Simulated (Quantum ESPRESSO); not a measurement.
# NiSn: parallel and opposed starts, part 2 of 2

Does NiSn prefer parallel or opposed moments, or none?

Quantum ESPRESSO 7.5; PBEsol; plane waves with GBRV 1.5 PBEsol potentials, no spin-orbit coupling.

So far: The structure; Run 1 (ferro ++); Run 2 (antiferro q=(0,1/2,0) +−−+).

## (4) Run 3, typed as antiferro +−

Contents of pw.in:

```
&CONTROL
  calculation = 'scf'
  prefix = 'pwscf'
  outdir = './tmp'
  pseudo_dir = './pseudo'
  disk_io = 'nowf'
/
&SYSTEM
  ibrav = 0
  nat = 4
  ntyp = 3
  ecutwfc = 40
  ecutrho = 240
  nbnd = 58
  occupations = 'smearing'
  smearing = 'fd'
  degauss = 0.00367493
  nspin = 2
  starting_magnetization(1) = 0.0556
  starting_magnetization(2) = -0.0556
  starting_magnetization(3) = 0
/
&ELECTRONS
  conv_thr = 8d-09
  electron_maxstep = 150
  mixing_beta = 0.3
/
ATOMIC_SPECIES
Ni1    58.6934 ni_pbesol_v1.4.uspp.F.UPF
Ni2    58.6934 ni_pbesol_v1.4.uspp.F.UPF
Sn    118.7100 sn_pbesol_v1.4.uspp.F.UPF
CELL_PARAMETERS bohr
   7.6496113525    0.0000000000    0.0000000000
  -3.8248056762    6.6247577603    0.0000000000
   0.0000000000    0.0000000000    9.6810669365
ATOMIC_POSITIONS crystal
Ni1     0.0000000000    0.0000000000    0.0000000000
Ni2     0.0000000000    0.0000000000    0.5000000000
Sn      0.3333333333    0.6666666667    0.2500000000
Sn      0.6666666667    0.3333333333    0.7500000000
K_POINTS automatic
8 8 8 0 0 0
```

Command:

```bash
> OMP_NUM_THREADS=1 mpirun -n 4 pw.x -nk 4 -in pw.in > pw.out
```

Output:

```text
     [... lines left out ...]
Program PWSCF v.7.5 starts
     [... lines left out ...]
     number of atoms/cell      =            4
     [... lines left out ...]
     number of electrons       =        64.00
     number of Kohn-Sham states=           58
     kinetic-energy cutoff     =      40.0000  Ry
     charge density cutoff     =     240.0000  Ry
     scf convergence threshold =      8.0E-09
     [... lines left out ...]
     12 Sym. Ops., with inversion, found
     [... lines left out ...]
     number of k points=    65  Fermi-Dirac smearing, width (Ry)=  0.0037
     [... lines left out ...]
     iteration # 16     ecut=    40.00 Ry     beta= 0.30
     [... lines left out ...]
     Magnetic moment per site  (integrated on atomic sphere of radius R)
     atom   1 (R=0.261)  charge= 16.8477  magn= -0.0000
     atom   2 (R=0.261)  charge= 16.8477  magn=  0.0000
     atom   3 (R=0.272)  charge= 11.3491  magn=  0.0000
     atom   4 (R=0.272)  charge= 11.3491  magn=  0.0000
     [... lines left out ...]
     the Fermi energy is    13.0771 ev
!    total energy              =   -1004.06232916 Ry
     estimated scf accuracy    <          2.8E-09 Ry
     smearing contrib. (-TS)   =      -0.00108601 Ry
     [... lines left out ...]
     total magnetization       =    -0.00 Bohr mag/cell
     absolute magnetization    =     0.00 Bohr mag/cell
     convergence has been achieved in  16 iterations
```

It took 85 s on 4 MPI ranks of Intel Xeon Platinum 8488C (Sapphire Rapids), shared host; peak memory 0.64 GiB; 5.6 min of CPU time.

The spin moment in the atom's sphere vanishes on all atoms.

Numbers from this step:

```
smearing term TS       : 0.01478 eV
magnetization          : 0 μB
absolute magnetization : 0 μB
final state            : non-magnetic
```

## (5) Start 4: antiferro q=(0,1/2,1/2) +−+−

The cell is doubled to 8 atoms to hold this order.

Contents of pw.in:

```
&CONTROL
  calculation = 'scf'
  prefix = 'pwscf'
  outdir = './tmp'
  pseudo_dir = './pseudo'
  disk_io = 'nowf'
/
&SYSTEM
  ibrav = 0
  nat = 8
  ntyp = 3
  ecutwfc = 40
  ecutrho = 240
  nbnd = 95
  occupations = 'smearing'
  smearing = 'fd'
  degauss = 0.00367493
  nspin = 2
  starting_magnetization(1) = 0.0556
  starting_magnetization(2) = -0.0556
  starting_magnetization(3) = 0
/
&ELECTRONS
  conv_thr = 1.6d-08
  electron_maxstep = 150
  mixing_beta = 0.3
/
ATOMIC_SPECIES
Ni1    58.6934 ni_pbesol_v1.4.uspp.F.UPF
Ni2    58.6934 ni_pbesol_v1.4.uspp.F.UPF
Sn    118.7100 sn_pbesol_v1.4.uspp.F.UPF
CELL_PARAMETERS bohr
   7.6496113525    0.0000000000    0.0000000000
  -7.6496113525   13.2495155206    0.0000000000
  -3.8248056762    6.6247577603    9.6810669365
ATOMIC_POSITIONS crystal
Ni1     0.0000000000    0.0000000000    0.0000000000
Ni2     0.0000000000    0.5000000000    0.0000000000
Ni1     0.0000000000    0.7500000000    0.5000000000
Ni2     0.0000000000    0.2500000000    0.5000000000
Sn      0.3333333333    0.2083333333    0.2500000000
Sn      0.3333333333    0.7083333333    0.2500000000
Sn      0.6666666667    0.7916666666    0.7500000000
Sn      0.6666666667    0.2916666666    0.7500000000
K_POINTS automatic
8 4 8 0 0 0
```

Output:

```text
     [... lines left out ...]
Program PWSCF v.7.5 starts
     [... lines left out ...]
     number of atoms/cell      =            8
     [... lines left out ...]
     number of electrons       =       128.00
     number of Kohn-Sham states=           95
     kinetic-energy cutoff     =      40.0000  Ry
     charge density cutoff     =     240.0000  Ry
     scf convergence threshold =      1.6E-08
     [... lines left out ...]
      4 Sym. Ops. (no inversion) found ( 2 have fractional translation)
     [... lines left out ...]
     number of k points=    55  Fermi-Dirac smearing, width (Ry)=  0.0037
     [... lines left out ...]
     iteration # 18     ecut=    40.00 Ry     beta= 0.30
     [... lines left out ...]
     Magnetic moment per site  (integrated on atomic sphere of radius R)
     atom   1 (R=0.261)  charge= 16.8477  magn=  0.0001
     atom   2 (R=0.261)  charge= 16.8477  magn= -0.0001
     atom   3 (R=0.261)  charge= 16.8477  magn=  0.0001
     atom   4 (R=0.261)  charge= 16.8477  magn= -0.0001
     atom   5 (R=0.272)  charge= 11.3494  magn= -0.0000
     atom   6 (R=0.272)  charge= 11.3494  magn=  0.0000
     atom   7 (R=0.272)  charge= 11.3494  magn= -0.0000
     atom   8 (R=0.272)  charge= 11.3494  magn= -0.0000
     [... lines left out ...]
     the Fermi energy is    13.0771 ev
!    total energy              =   -2008.12465805 Ry
     estimated scf accuracy    <          4.0E-09 Ry
     smearing contrib. (-TS)   =      -0.00217208 Ry
     [... lines left out ...]
     total magnetization       =     0.00 Bohr mag/cell
     absolute magnetization    =     0.00 Bohr mag/cell
     convergence has been achieved in  18 iterations
```

Run time: 6.5 min. Hardware: 4 MPI ranks; peak memory 1.3 GiB.

Read from the output:

| Property | Result |
| --- | --- |
| smearing term TS | 0.02955 eV |
| magnetization | 0 μB |
| absolute magnetization | 0 μB |
| final state | non-magnetic |
| largest moment | 0 μB |

## (6) Run 5, typed as no spin polarisation

Contents of pw.in:

```
&CONTROL
  calculation = 'scf'
  prefix = 'pwscf'
  outdir = './tmp'
  pseudo_dir = './pseudo'
  disk_io = 'nowf'
/
&SYSTEM
  ibrav = 0
  nat = 4
  ntyp = 2
  ecutwfc = 40
  ecutrho = 240
  nbnd = 58
  occupations = 'smearing'
  smearing = 'fd'
  degauss = 0.00367493
/
&ELECTRONS
  conv_thr = 8d-09
  electron_maxstep = 150
  mixing_beta = 0.3
/
ATOMIC_SPECIES
Ni     58.6934 ni_pbesol_v1.4.uspp.F.UPF
Sn    118.7100 sn_pbesol_v1.4.uspp.F.UPF
CELL_PARAMETERS bohr
   7.6496113525    0.0000000000    0.0000000000
  -3.8248056762    6.6247577603    0.0000000000
   0.0000000000    0.0000000000    9.6810669365
ATOMIC_POSITIONS crystal
Ni      0.0000000000    0.0000000000    0.0000000000
Ni      0.0000000000    0.0000000000    0.5000000000
Sn      0.3333333333    0.6666666667    0.2500000000
Sn      0.6666666667    0.3333333333    0.7500000000
K_POINTS automatic
8 8 8 0 0 0
```

Output:

```text
     [... lines left out ...]
Program PWSCF v.7.5 starts
     [... lines left out ...]
     number of atoms/cell      =            4
     [... lines left out ...]
     number of electrons       =        64.00
     number of Kohn-Sham states=           58
     kinetic-energy cutoff     =      40.0000  Ry
     charge density cutoff     =     240.0000  Ry
     scf convergence threshold =      8.0E-09
     [... lines left out ...]
     24 Sym. Ops., with inversion, found (12 have fractional translation)
     [... lines left out ...]
     number of k points=    50  Fermi-Dirac smearing, width (Ry)=  0.0037
     [... lines left out ...]
     iteration # 15     ecut=    40.00 Ry     beta= 0.30
     [... lines left out ...]
     the Fermi energy is    13.0770 ev
!    total energy              =   -1004.06233562 Ry
     estimated scf accuracy    <          1.3E-09 Ry
     smearing contrib. (-TS)   =      -0.00108601 Ry
     [... lines left out ...]
     convergence has been achieved in  15 iterations
```

Wall time 37 s (4 MPI ranks); peak memory 0.45 GiB; 2.4 min of CPU time.

Numbers from this step:

- smearing term TS: 0.01478 eV
- final state: non-magnetic (no spin polarisation)

## (7) A faulty input

As a test, an input with a fault in it is run.

Contents of pw.in:

```
&CONTROL
  calculation = 'scf'
  prefix = 'pwscf'
  outdir = './tmp'
  pseudo_dir = './pseudo'
  disk_io = 'nowf'
/
&SYSTEM
  ibrav = 0
  nat = 4
  ntyp = 2
  ecutwfc = 40
  ecutrho = 240
  nbnd = 59
  occupations = 'smearing'
  smearing = 'fd'
  degauss = 0.00367493
  nspin = 2
  starting_magnetization(1) = 0.0556
  starting_magnetization(2) = 0
/
&ELECTRONS
  conv_thr = 8d-09
  electron_maxstep = 50
  mixing_beta = 0.003
  mixing_ndim = 1
/
ATOMIC_SPECIES
Ni     58.6934 ni_pbesol_v1.4.uspp.F.UPF
Sn    118.7100 sn_pbesol_v1.4.uspp.F.UPF
CELL_PARAMETERS angstrom
   4.0480000000    0.0000000000    0.0000000000
  -2.0240000000    3.5056708345    0.0000000000
   0.0000000000    0.0000000000    5.1230000000
ATOMIC_POSITIONS crystal
Ni      0.0000000000    0.0000000000    0.0000000000
Ni      0.0000000000    0.0000000000    0.5000000000
Sn      0.3333333333    0.6666666667    0.2500000000
Sn      0.6666666667    0.3333333333    0.7500000000
K_POINTS automatic
8 8 8 0 0 0
```

Output:

```text
     [... lines left out ...]
Program PWSCF v.7.5 starts
     [... lines left out ...]
     number of atoms/cell      =            4
     [... lines left out ...]
     number of electrons       =        64.00
     number of Kohn-Sham states=           59
     kinetic-energy cutoff     =      40.0000  Ry
     charge density cutoff     =     240.0000  Ry
     scf convergence threshold =      8.0E-09
     [... lines left out ...]
     24 Sym. Ops., with inversion, found (12 have fractional translation)
     [... lines left out ...]
     number of k points=    50  Fermi-Dirac smearing, width (Ry)=  0.0037
     [... lines left out ...]
     iteration # 50     ecut=    40.00 Ry     beta= 0.00
     [... lines left out ...]
     estimated scf accuracy    <       0.44956287 Ry
     total magnetization       =    -0.01 Bohr mag/cell
     absolute magnetization    =     0.06 Bohr mag/cell
     [... lines left out ...]
     convergence NOT achieved after  50 iterations: stopping
[key lines of the parts left out:]
total energy              =   -1004.18569153 Ry
```

Wall time 2.4 min (4 MPI ranks); peak memory 0.56 GiB.

Residual by cycle:

cycle, log10 residual and a bar from the least value:
```
        1        3.2 ##############################
        5        2.4 ####################
       10        1.7 ############
       14        1.7 ############
       19        1.5 #########
       23        1.4 #######
       28        1.2 ######
       32        1.2 #####
       37        1.2 #####
       41        1.1 ####
       46        0.9 #
       50        0.8
```

The run stopped without converging, so none of its numbers is a property of the system.

After 50 cycles the residual stands at 6.1, against 19 at cycle 26 and a least value of 6.1. The cap of 50 cycles in the input ended the loop.

The fault put into the input: mixing far too weak.

## (8) Energies of the orders

An order is kept where moments of 0.15 μB or more survive with the typed signs; meshes match where a doubled cell samples the same k points as the first cell.

Orders:

```csv
start,final state,typed order kept,energy over the lowest (meV a seeded atom),largest site moment (μB),net moment (μB a cell of the first run),mesh matched,CPU time (s)
ferro ++,non-magnetic,no,0.04398,0,0,yes,259.8
"antiferro q=(0,1/2,0) +--+",non-magnetic,no,0.04412,0,0,yes,1465
antiferro +-,non-magnetic,no,0.04396,0,0,yes,337.1
"antiferro q=(0,1/2,1/2) +-+-",non-magnetic,no,0.04489,0,0,yes,1569
no spin polarisation,non-magnetic,-,0,0,0,yes,145.6
```

## (9) Results

```yaml
lowest_state_found: non-magnetic (from ferro ++, antiferro q=(0,1/2,0) +--+, antiferro +-, antiferro q=(0,1/2,1/2) +-+- and no spin polarisation)
largest_site_moment: 0 μB
```

The lowest state carries no moment, and no start kept one. This is the lowest of 5 collinear or spinless starts, no proof of the ground state.

[Logs and program files are shortened in this print: banners, set-up blocks, solver, clock and traceback lines can be left out without a mark of their own.]

[Logs are printed without paths, hosts, clocks, repeated set-up lines and the standing remarks that a program may print on its own settings, such as how far it seeks lower states.]

[Hosts, paths, dates, database ids (printed as entryN), source tags and the programs' standing remarks are cut or masked in the printed files.]

[Where a cell is said to come from a database of computed structures, the database is the Materials Project.]
